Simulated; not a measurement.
## Collinear magnetic orders of CeNi2As2

Does CeNi2As2 prefer parallel or opposed moments?

Program: an electronic-structure code. Level of theory: PBE with U = 6 eV on Ce f; plane-wave spin-polarised DFT, collinear, default PAW files, self-consistent single point. Results are calculated unless marked as measured.

In doubt: a part-filled 4f shell, where there is one, can sit in one of many states, so energies may not be the lowest and differences between runs may mislead.

**1. The starting structure**

It takes space group I4/mmm (No. 139, tetragonal). Conventional cell: a = 4.014 Å, b = 4.014 Å, c = 10.093 Å, α = 90.00°, β = 90.00°, γ = 90.00°. Ce has 10 As at 3.14 to 3.70 Å and 8 Ni at 3.22 Å nearest. Nearest to Ni lie 4 As at 2.33 Å and 4 Ni at 2.84 Å and 4 Ce at 3.22 Å. As has 4 Ni at 2.33 Å and 5 As at 2.69 to 3.69 Å and 5 Ce at 3.14 to 3.70 Å nearest. Farther neighbours are not listed.

As a file:

```cif
data_structure
_symmetry_space_group_name_H-M 'I4/mmm'
_symmetry_Int_Tables_number 139
_cell_length_a 4.0143
_cell_length_b 4.0143
_cell_length_c 10.0928
_cell_angle_alpha 90.000
_cell_angle_beta 90.000
_cell_angle_gamma 90.000
_cell_volume 162.64
loop_
_atom_site_label
_atom_site_type_symbol
_atom_site_symmetry_multiplicity
_atom_site_Wyckoff_symbol
_atom_site_fract_x
_atom_site_fract_y
_atom_site_fract_z
_atom_site_occupancy
Ce1 Ce 2 a 0.00000 0.00000 0.00000 1
Ni1 Ni 4 d 0.50000 0.00000 0.25000 1
As1 As 4 e 0.50000 0.50000 0.13344 1
```

**2. Run 1 (ferro +++)**

A self-consistent run from these starting moments shows which magnetic state they lead to.

All moments start parallel, the simplest order.

Contents of input.yaml:

```yaml
crystal:
  lattice:
    - [-2.0071461965, 2.0071461965, 5.046394377]
    - [2.0071461965, -2.0071461965, 5.046394377]
    - [2.0071461965, 2.0071461965, -5.046394377]
  atoms:
    - { symbol: Ce, position: [0.0, 0.0, 0.0], spin: 1.0 }
    - { symbol: Ni, position: [0.25, 0.75, 0.5], spin: 1.0 }
    - { symbol: Ni, position: [0.75, 0.25, 0.5], spin: 1.0 }
    - { symbol: As, position: [0.63343884, 0.63343884, 0.0] }
    - { symbol: As, position: [0.36656116, 0.36656116, 0.0] }
magnetization:
  spin_polarized: true
kpoints:
  mp_grid: { grid: [14, 14, 14] }
hamiltonian:
  xc: pbe
  hubbard: { sites: [{ species: Ce, l: f, u_eff: 6.0 }] }
scf:
  occupations: { method: fermi_dirac, width: 0.05 }
checkpoint:
  write: ground.run
  compress: false
  write_wavefunctions: false
  write_every: 100000
```

Run with:

```bash
dft run input.yaml --threads 4 --pin off --max-ram 8192MiB --backend cpu --events-out ev --progress --plain --runs-dir out
```

Numbers of over 12 decimals in the logs are rounded to 6 here.

Log:

```text
basis.fft_grid_basis auto: the FFT boxes are laid along the combinations [[1, 0, 1], [0, 1, 1], [0, 0, 1]] of the cell's own vectors, 4.014, 4.014 and 5.790 Å long. The dense box has 27×27×40 points. Along the cell's own vectors, as sized, it would have 40×40×40, 2.19 times as many. Of the 16 symmetry operations that the crystal satisfies within crystal.symmetry.tolerance (time reversal apart; of a slab, those that k [...]
Ce: projections on atomic orbitals take those of the free atom [Kr 4d10] 4f1 5s2 5p6 5d1 6s2, of charge +0.00 (hamiltonian.pseudopotentials.projection_atoms); the dataset's partial waves leave at most 1.4e-5 of an orbital's norm unspanned inside its sphere
Ni: projections on atomic orbitals take those of the free atom [Ne] 3s2 3p6 3d8 4s2, of charge +0.00 (hamiltonian.pseudopotentials.projection_atoms); the dataset's partial waves leave at most 1.6e-6 of an orbital's norm unspanned inside its sphere
As: projections on atomic orbitals take those of the free atom [Ar] 3d10 4s2 4p3, of charge +0.00 (hamiltonian.pseudopotentials.projection_atoms); the dataset's partial waves leave at most 1.7e-6 of an orbital's norm unspanned inside its sphere
Engine: dft, aarch64-unknown-linux-gnu
Pseudopotentials: kind: paw
Pseudopotential: Ce, paw, valence charge 12, recommended cutoff 420 eV (normal), Ce.paw
Pseudopotential: Ni, paw, valence charge 18, recommended cutoff 420 eV (normal), Ni.paw
Pseudopotential: As, paw, valence charge 15, recommended cutoff 420 eV (normal), As.paw
Functional definition: PBE
  parameter kappa = 0.804
  parameter beta = 0.066725
  exchange = pbe_x(kappa = kappa, mu = beta*pi^2/3)
  correlation = pbe_c(beta = beta)
Crystal: 5 atoms, lattice volume = 81.320 Å³
Basis set: ecut = 420 eV, 1621 PW (Γ), FFT grids on a1+a3, a2+a3, a3
Bands: 55, of which v1, the nominal top of the filled ones, is band 39 counted from 1 (38 counted from 0)
Symmetry: 16 space group operations
Space group: I4/mmm (ITA 139), of the structure as read, at distance tolerance 4.3e-5 Å
Magnetic group: BNS 139.531 (UNI 1191), of the structure as read, at distance tolerance 4.3e-5 Å
k-points: 244 of 2744
Non-local potential: Ce, projectors of the file, l = 0: 3, l = 1: 2, l = 2: 2, l = 3: 3
Non-local potential: Ni, projectors of the file, l = 0: 3, l = 1: 2, l = 2: 3, l = 3: 1
Non-local potential: As, projectors of the file, l = 0: 2, l = 1: 2, l = 2: 3, l = 3: 1
PAW form: soft (Blöchl's): semilocal exchange-correlation on the pseudo side does not see the compensation charge
PAW one-centre angular grid: Ce, 590 points (default); XC on 64 Gauss nodes
PAW one-centre angular grid: Ni, 590 points (default); XC on 64 Gauss nodes
PAW one-centre angular grid: As, 590 points (default); XC on 64 Gauss nodes
Initial density: superposition of atomic densities (chi_scale 0.1, normalization cell, long waves kept (reshape's long-wave potential 0.00 eV rms))
Starting moments: Σ|m| = 2 μB on 2 of 5 sites
Initial wavefunctions: pseudopotential atomic-orbital guess
Functional: x = pbe(κ = 0.804, μ = 0.219515), c = pbe(β = 0.066725)
SCF iter   1: F=—  HF=-27971.391901 eV  |F-HF|=—  |Δ(HF+E_count)|=         —  Δρ=1.09e-1 (↑3.48e-2 ↓1.09e-1)  dr2=6.17e0  dr2_m=2.61e0  M=1.296 μB ∫|m|=1.445 μB  β_m=0.30  ethr=3.10e-3  ⟨swp⟩=5.5  Hψ=93967  notcnv=0  defer=90
preconditioner: auto → Kerker (q_TF=auto, 2.709 Å⁻¹)  [metal: Δε(μ)=0.001 eV  Ē_g=10.242 eV  σ=0.050 eV  W_gap=0.01  n_scr=32 (ndim 8)  ℏωp=26.0 eV  f_vac=0.001  D(μ)=2.97/eV (n_scr^D=32)]
spin=Collinear: Kerker preconditioning applied to the charge; magnetization (m = ρ↑ − ρ↓) channel mixes plain (no charge-response kernel on spin).
SCF iter   2: F=—  HF=-27970.749724 eV  |F-HF|=—  |Δ(HF+E_count)|=   6.42e-1  Δρ=5.91e-2 (↑4.78e-2 ↓5.91e-2)  dr2=1.44e0  dr2_m=1.31e0  M=1.336 μB ∫|m|=1.467 μB  β_m=0.44  ethr=3.10e-3  ⟨swp⟩=2.5  Hψ=44130  notcnv=0
SCF iter   3: F=—  HF=-27970.638941 eV  |F-HF|=—  |Δ(HF+E_count)|=   1.11e-1  Δρ=6.17e-2 (↑1.12e-2 ↓6.17e-2)  dr2=3.14e0  dr2_m=5.87e-1  M=1.163 μB ∫|m|=1.272 μB  β_m=0.48  ethr=1.84e-3  ⟨swp⟩=3.0  Hψ=54232  notcnv=0  defer=1
SCF iter   4: F=—  HF=-27970.332928 eV  |F-HF|=—  |Δ(HF+E_count)|=   3.06e-1  Δρ=9.64e-3 (↑9.64e-3 ↓5.73e-3)  dr2=3.83e-2  dr2_m=3.26e-2  M=1.054 μB ∫|m|=1.129 μB  β_m=0.74  ethr=1.84e-3  ⟨swp⟩=3.0  Hψ=52290  notcnv=0
SCF iter   5: F=—  HF=-27970.354507 eV  |F-HF|=—  |Δ(HF+E_count)|=   2.16e-2  Δρ=5.98e-3 (↑5.98e-3 ↓5.15e-3)  dr2=7.80e-2  dr2_m=4.36e-4  M=1.007 μB ∫|m|=1.052 μB  β_m=0.80  ethr=4.91e-5  ⟨swp⟩=2.5  Hψ=58176  notcnv=0
SCF iter   6: F=—  HF=-27970.345176 eV  |F-HF|=—  |Δ(HF+E_count)|=   9.33e-3  Δρ=9.16e-4 (↑6.23e-4 ↓9.16e-4)  dr2=1.58e-3  dr2_m=3.87e-5  M=1.002 μB ∫|m|=1.055 μB  β_m=0.71  ethr=4.91e-5  ⟨swp⟩=2.3  Hψ=48170  notcnv=0
SCF iter   7: F=—  HF=-27970.346125 eV  |F-HF|=—  |Δ(HF+E_count)|=   9.49e-4  Δρ=5.36e-4 (↑4.78e-4 ↓5.36e-4)  dr2=5.40e-4  dr2_m=8.52e-6  M=1.010 μB ∫|m|=1.057 μB  β_m=0.85  ethr=2.03e-6  ⟨swp⟩=2.0  Hψ=44091  notcnv=0
SCF iter   8: F=—  HF=-27970.346200 eV  |F-HF|=—  |Δ(HF+E_count)|=   7.50e-5  Δρ=3.22e-4 (↑2.87e-4 ↓3.22e-4)  dr2=2.06e-4  dr2_m=1.27e-6  M=1.012 μB ∫|m|=1.059 μB  β_m=0.80  ethr=6.92e-7  ⟨swp⟩=1.7  Hψ=36322  notcnv=0
Symmetry: 8 space group operations
k-points: 428 of 2744
Initial density: handed on by an earlier stage of this run
Starting moments: Σ|m| = 2 μB on 2 of 5 sites; this step starts from the density that it was given
SCF iter   1: F=—  HF=-27970.360401 eV  |F-HF|=—  |Δ(HF+E_count)|=         —  Δρ=1.47e-2 (↑1.47e-2 ↓6.89e-4)  dr2=3.44e-2  dr2_m=4.31e-2  M=1.009 μB ∫|m|=1.079 μB  ethr=1.28e-6  ⟨swp⟩=7.8  Hψ=269566  notcnv=0  defer=1007
iteration 1: the SCF starts in the orbital order of the open f shells that the search before it chose, by its bands or by converging an SCF in each of two, with that order's moments; no other order was found more than 0.2 meV higher (one found slightly lower counts as degenerate)
preconditioner: auto → Kerker (q_TF=auto, 2.709 Å⁻¹)  [metal: Δε(μ)=0.000 eV  Ē_g=9.506 eV  σ=0.050 eV  W_gap=0.00  n_scr=32 (ndim 8)  ℏωp=26.0 eV  f_vac=0.002  D(μ)=2.15/eV (n_scr^D=10)]
spin=Collinear: Kerker preconditioning applied to the charge; magnetization (m = ρ↑ − ρ↓) channel mixes plain (no charge-response kernel on spin).
SCF iter   2: F=—  HF=-27970.366288 eV  |F-HF|=—  |Δ(HF+E_count)|=         —  Δρ=9.51e-4 (↑7.78e-4 ↓9.51e-4)  dr2=1.07e-3  dr2_m=1.62e-4  M=1.009 μB ∫|m|=1.093 μB  β_m=0.30  ethr=1.28e-6  ⟨swp⟩=3.3  Hψ=116047  notcnv=1
Mixer restart at iter 2: flushing history
SCF iter   3: F=—  HF=-27970.366308 eV  |F-HF|=—  |Δ(HF+E_count)|=   2.02e-5  Δρ=7.37e-4 (↑3.12e-4 ↓7.37e-4)  dr2=4.38e-4  dr2_m=9.09e-5  M=1.008 μB ∫|m|=1.094 μB  β_m=0.30  ethr=1.28e-6  ⟨swp⟩=2.0  Hψ=56848  notcnv=0
SCF iter   4: F=—  HF=-27970.366325 eV  |F-HF|=—  |Δ(HF+E_count)|=   1.73e-5  Δρ=4.93e-4 (↑2.36e-4 ↓4.93e-4)  dr2=1.36e-4  dr2_m=5.84e-5  M=1.008 μB ∫|m|=1.095 μB  β_m=0.41  ethr=5.62e-7  ⟨swp⟩=2.0  Hψ=53351  notcnv=0
SCF iter   5: F=—  HF=-27970.366384 eV  |F-HF|=—  |Δ(HF+E_count)|=   5.88e-5  Δρ=2.14e-4 (↑7.37e-5 ↓2.14e-4)  dr2=3.01e-5  dr2_m=1.03e-5  M=1.008 μB ∫|m|=1.096 μB  β_m=0.57  ethr=1.75e-7  ⟨swp⟩=2.0  Hψ=70956  notcnv=0
SCF iter   6: F=—  HF=-27970.366396 eV  |F-HF|=—  |Δ(HF+E_count)|=   1.22e-5  Δρ=4.11e-5 (↑4.11e-5 ↓3.37e-5)  dr2=2.91e-6  dr2_m=1.85e-7  M=1.008 μB ∫|m|=1.097 μB  β_m=0.78  ethr=3.86e-8  ⟨swp⟩=2.0  Hψ=74101  notcnv=0
SCF iter   7: F=—  HF=-27970.366396 eV  |F-HF|=—  |Δ(HF+E_count)|=   5.20e-8  Δρ=5.47e-6 (↑5.47e-6 ↓3.63e-6)  dr2=6.04e-8  dr2_m=3.95e-9  M=1.008 μB ∫|m|=1.098 μB  β_m=0.89  ethr=3.73e-9  ⟨swp⟩=2.0  Hψ=65654  notcnv=0
SCF iter   8: F=-27970.366396 eV  HF=-27970.366397 eV  |F-HF|=4.88e-8  |Δ(HF+E_count)|=   8.79e-8  Δρ=5.40e-6 (↑5.40e-6 ↓4.27e-6)  dr2=5.33e-8  dr2_m=2.14e-9  M=1.007 μB ∫|m|=1.098 μB  ethr=7.75e-11  ⟨swp⟩=2.0  Hψ=143211  notcnv=0
SCF 1 converged in 8 iterations: F = -27970.366396 eV  dr2 = 5.33e-8
  greatest PAW one-centre occupation: 1.001 electrons in one spin orbital (limit 2), on the Ni atom at site 2 (counted from 0), in its partial waves of l = 1
SCF converged after 16 iterations (8 of them in the search for the orbital order of the open f shells)
Magnetization: 1.0075 μB (39.5037 up, 38.4963 down)
Absolute magnetization: 1.0807 μB (∫|ρ↑−ρ↓|, with the PAW one-centre terms)
Spin contamination: 0.0569 ħ² per cell (⟨S²⟩ above its minimum at these occupations)
Per-site moments (μB) at R_I (Å): [(0.988634, 1.296003), (-0.00756244, 0.959683), (-0.00756244, 0.959683), (-0.00406401, 0.959683), (-0.00406401, 0.959683)]
Free energy (F): -27970.366396 eV
Harris-Foulkes:  -27970.366397 eV  (|F-HF|=4.88e-8)
Internal energy: -27970.347890 eV  (E = F + TS)
E sigma→0 (E₀):  -27970.357143 eV
Entropy (-TS):   -0.018507 eV (-3.701 meV/atom)
Fermi energy:    16.525507 eV
--- Per-component energies (eV) ---
  E_band       = -915.697486
  E_kinetic    = 1153.870204
  E_local      = -12536.276415  (includes V_loc(G=0)·N_el)
  E_nonlocal   = -96.938148
  E_hartree    = 5884.899963
  E_xc         = -555.057310
  E_vxc        = -630.415036  (∫ρ·V_xc dr)
  E_hubbard    = 0.285746  (on-site DFT+U / exact-exchange correction)
  E_vhub       = -2.663707  (the Hubbard potential's part of the band-sum identity)
  E_paw        = -12421.499876  (= ΣΔE_a)
  E_vpaw       = -573.051991  (= ΣTr[D̂ρ^β])
  E_aug_tail   = 0.001101  (compensation charges beyond the density's cutoff)
  E_ewald      = -9399.633153
  E_smearing   = -0.018507  (= −TS)
  E_closure    = 0.000000  (closes the sum)
  Σ components = -27970.366396   (vs F -27970.366396, Δ=0.00e0)
--- Band table (eV; the first three rows and the last of 856) ---
  k-point 0 ↑: bands = [... 35 lower, 14.8743, 15.0142, 15.3070, 15.6290, 17.2549, 17.5410, 18.9238, 19.2351, ... 12 higher]
  k-point 1 ↑: bands = [... 35 lower, 14.8566, 14.9643, 15.3281, 15.6765, 16.8637, 17.6038, 19.1245, 19.4366, ... 12 higher]
  k-point 2 ↑: bands = [... 35 lower, 14.7869, 14.8506, 15.3811, 15.7523, 16.2317, 18.0903, 19.2110, 19.4955, ... 12 higher]
  k-point 427 ↓: bands = [... 35 lower, 15.6230, 15.6787, 16.5013, 16.8650, 18.1899, 18.2248, 18.8123, 19.3756, ... 12 higher]
Occupation matrices written to <dir>
```

Run time: 5.8 min. Hardware: 4 threads of Arm Neoverse N1, shared host; peak memory 2.9 GiB.

Reading the cycles: dr2 is the Hartree energy of the density residual (eV), the measure of convergence; HF is the Harris–Foulkes estimate of the energy, which meets the free energy F at convergence.

Site moment by atom:

```csv
atom,site moment (μB)
Ce1,0.989
Ni2,-0.008
Ni3,-0.008
As4,-0.004
As5,-0.004
```

The run ends ferromagnetic, with moments up to 0.989 μB; some typed moments fell under 0.15 μB.

**3. Run 2 (antiferro q=(0,1/2,0) +−−++−)**

Wavevectors q are in fractions of the reciprocal vectors of the first cell as typed.

Opposed moments come next; the k mesh has the same density, so that energies compare.

To compare like with like, the orbital state of the lowest run so far is carried over.

The cell is doubled to 10 atoms to hold this order.

Contents of input.yaml:

```yaml
crystal:
  lattice:
    - [-2.0071461965, 2.0071461965, 5.046394377]
    - [4.014292393, -4.014292393, 10.092788754]
    - [2.0071461965, 2.0071461965, -5.046394377]
  atoms:
    - { symbol: Ce, position: [0.0, 0.0, 0.0], spin: 1.0 }
    - { symbol: Ce, position: [0.0, 0.5, 0.0], spin: -1.0 }
    - { symbol: Ni, position: [0.25, 0.375, 0.5], spin: -1.0 }
    - { symbol: Ni, position: [0.25, 0.875, 0.5], spin: 1.0 }
    - { symbol: Ni, position: [0.75, 0.125, 0.5], spin: 1.0 }
    - { symbol: Ni, position: [0.75, 0.625, 0.5], spin: -1.0 }
    - { symbol: As, position: [0.63343884, 0.31671942, 0.0] }
    - { symbol: As, position: [0.63343884, 0.81671942, 0.0] }
    - { symbol: As, position: [0.36656116, 0.18328058, 0.0] }
    - { symbol: As, position: [0.36656116, 0.68328058, 0.0] }
magnetization:
  spin_polarized: true
kpoints:
  mp_grid: { grid: [14, 7, 14] }
hamiltonian:
  xc: pbe
  hubbard:
    occupation_matrices:
      a0_more:
        matrix:
          - [0.0063, 0.0, 0.0, 0.0001, 0.0, 0.0, 0.0]
          - [0.0, 0.6144, 0.0, 0.0, 0.0, 0.4793, 0.0]
          - [0.0, 0.0, 0.0074, 0.0, 0.0, 0.0, -0.0017]
          - [0.0001, 0.0, 0.0, 0.0096, 0.0, 0.0, 0.0]
          - [0.0, 0.0, 0.0, 0.0, 0.0093, 0.0, 0.0]
          - [0.0, 0.4793, 0.0, 0.0, 0.0, 0.3815, 0.0]
          - [0.0, 0.0, -0.0017, 0.0, 0.0, 0.0, 0.0054]
      a0_less:
        matrix:
          - [0.0059, 0.0, 0.0, 0.0, 0.0, 0.0, 0.0]
          - [0.0, 0.0058, 0.0, 0.0, 0.0, 0.0007, 0.0]
          - [0.0, 0.0, 0.0064, 0.0, 0.0, 0.0, -0.0014]
          - [0.0, 0.0, 0.0, 0.0084, 0.0, 0.0, 0.0]
          - [0.0, 0.0, 0.0, 0.0, 0.0087, 0.0, 0.0]
          - [0.0, 0.0007, 0.0, 0.0, 0.0, 0.0046, 0.0]
          - [0.0, 0.0, -0.0014, 0.0, 0.0, 0.0, 0.0049]
    sites:
      - { site: 0, l: f, u_eff: 6.0, starting_ns: [{ spin: up, occupation_matrix: a0_more }, { spin: down, occupation_matrix: a0_less }] }
      - { site: 1, l: f, u_eff: 6.0, starting_ns: [{ spin: up, occupation_matrix: a0_less }, { spin: down, occupation_matrix: a0_more }] }
scf:
  occupations: { method: fermi_dirac, width: 0.05 }
  lower_state_search: "off"
checkpoint:
  write: ground.run
  compress: false
  write_wavefunctions: false
  write_every: 100000
```

Log:

```text
[...]
Crystal: 10 atoms, lattice volume = 162.641 Å³
Basis set: ecut = 420 eV, 3193 PW (Γ), FFT grids on a1+a3, a2+2a3, a3
Bands: 98, of which v1, the nominal top of the filled ones, is band 78 counted from 1 (77 counted from 0)
Symmetry: 4 space group operations
[...]
k-points: 372 of 1372
[...]
Starting moments: Σ|m| = 6 μB on 6 of 10 sites
Starting magnetic order: antiferromagnet; a translation exchanges its spin sublattices: spin-degenerate at every k-point
[...]
SCF iter   1: F=—  HF=-55943.002549 eV  |F-HF|=—  |Δ(HF+E_count)|=         —  Δρ=1.01e-1 (↑1.01e-1 ↓1.01e-1)  dr2=3.60e1  dr2_m=5.19e0  M=0.000 μB ∫|m|=1.353 μB  β_m=0.30  ethr=3.10e-3  ⟨swp⟩=5.6  Hψ=139115  notcnv=0  defer=1275
[...]
SCF iter   7: F=—  HF=-55940.665867 eV  |F-HF|=—  |Δ(HF+E_count)|=   4.66e-2  Δρ=1.32e-2 (↑1.32e-2 ↓1.32e-2)  dr2=8.51e-3  dr2_m=2.56e-1  M=0.000 μB ∫|m|=2.576 μB  β_m=0.30  ethr=4.62e-6  ⟨swp⟩=3.0  Hψ=66274  notcnv=0  defer=4496
[...]
spin-set hold released at iteration 7 (site moments contracting): the magnetisation degrees of freedom join the quasi-Newton model from the next iteration; the mixer history was flushed
SCF iter   8: F=—  HF=-55940.691468 eV  |F-HF|=—  |Δ(HF+E_count)|=   2.56e-2  Δρ=1.06e-2 (↑1.06e-2 ↓1.06e-2)  dr2=6.21e-4  dr2_m=1.68e-1  M=0.000 μB ∫|m|=2.503 μB  β_m=0.59  ethr=4.62e-6  ⟨swp⟩=2.6  Hψ=55064  notcnv=0  defer=4487
[...]
SCF iter  17: F=-55940.732781 eV  HF=-55940.732781 eV  |F-HF|=3.41e-8  |Δ(HF+E_count)|=   1.36e-7  Δρ=3.26e-6 (↑3.26e-6 ↓3.26e-6)  dr2=4.54e-8  dr2_m=3.66e-9  M=0.000 μB ∫|m|=2.175 μB  ethr=1.86e-11  ⟨swp⟩=2.7  Hψ=116311  notcnv=0
SCF 1 converged in 17 iterations: F = -55940.732781 eV  dr2 = 4.54e-8
[...]
SCF converged after 17 iterations
Magnetization: 0.0000 μB (78.0000 up, 78.0000 down)
Absolute magnetization: 2.1446 μB (∫|ρ↑−ρ↓|, with the PAW one-centre terms)
[...]
Per-site moments (μB) at R_I (Å): [(0.989588, 1.296003), (-0.989588, 1.296003), (-0.00164358, 0.959683), (0.00164358, 0.959683), (0.00164358, 0.959683), (-0.00164358, 0.959683), (-4.1362802480459844e-5, 0.959683), (4.136280248046476e-5, 0.959683), (4.1362802480407484e-5, 0.959683), (-4.1362802480364834e-5, 0.959683)]
Free energy (F): -55940.732781 eV
[...]
Internal energy: -55940.695853 eV  (E = F + TS)
E sigma→0 (E₀):  -55940.714317 eV
Entropy (-TS):   -0.036928 eV (-3.693 meV/atom)
Fermi energy:    16.525222 eV
[...]
--- Specified on-site occupations, and those of the state reported ---
  electrons in the specified blocks: 2.1572 specified, 2.1570 found
  site 1 (l=f) ↓: largest change of an orbital's occupation 0.0011; electrons 1.0339 specified, 1.0339 found; spectral distance 0.0002
  site 0 (l=f) ↑: largest change of an orbital's occupation 0.0011; electrons 1.0339 specified, 1.0339 found; spectral distance 0.0002
[...]
Occupation matrices written to <dir>
```

Run time: 7.2 min. Hardware: 4 threads; peak memory 6.9 GiB.

Site moment by atom:

```csv
atom,site moment (μB)
Ce1,0.990
Ce2,-0.990
Ni3,-0.002
Ni4,0.002
Ni5,0.002
Ni6,-0.002
As7,0.000
As8,0.000
As9,0.000
As10,0.000
```

The run ends antiferromagnetic, with moments up to 0.990 μB; some typed moments fell under 0.15 μB.

[end of part 1 of 2]

[Logs and program files are shortened in this print: banners, set-up blocks, solver, clock and traceback lines can be left out without a mark of their own.]

[Logs are printed without paths, hosts, clocks, repeated set-up lines and the standing remarks that a program may print on its own settings, such as how far it seeks lower states.]

[Hosts, paths, dates, database ids (printed as entryN), source tags and the programs' standing remarks are cut or masked in the printed files.]

[Where a cell is said to come from a database of computed structures, the database is the Materials Project.]
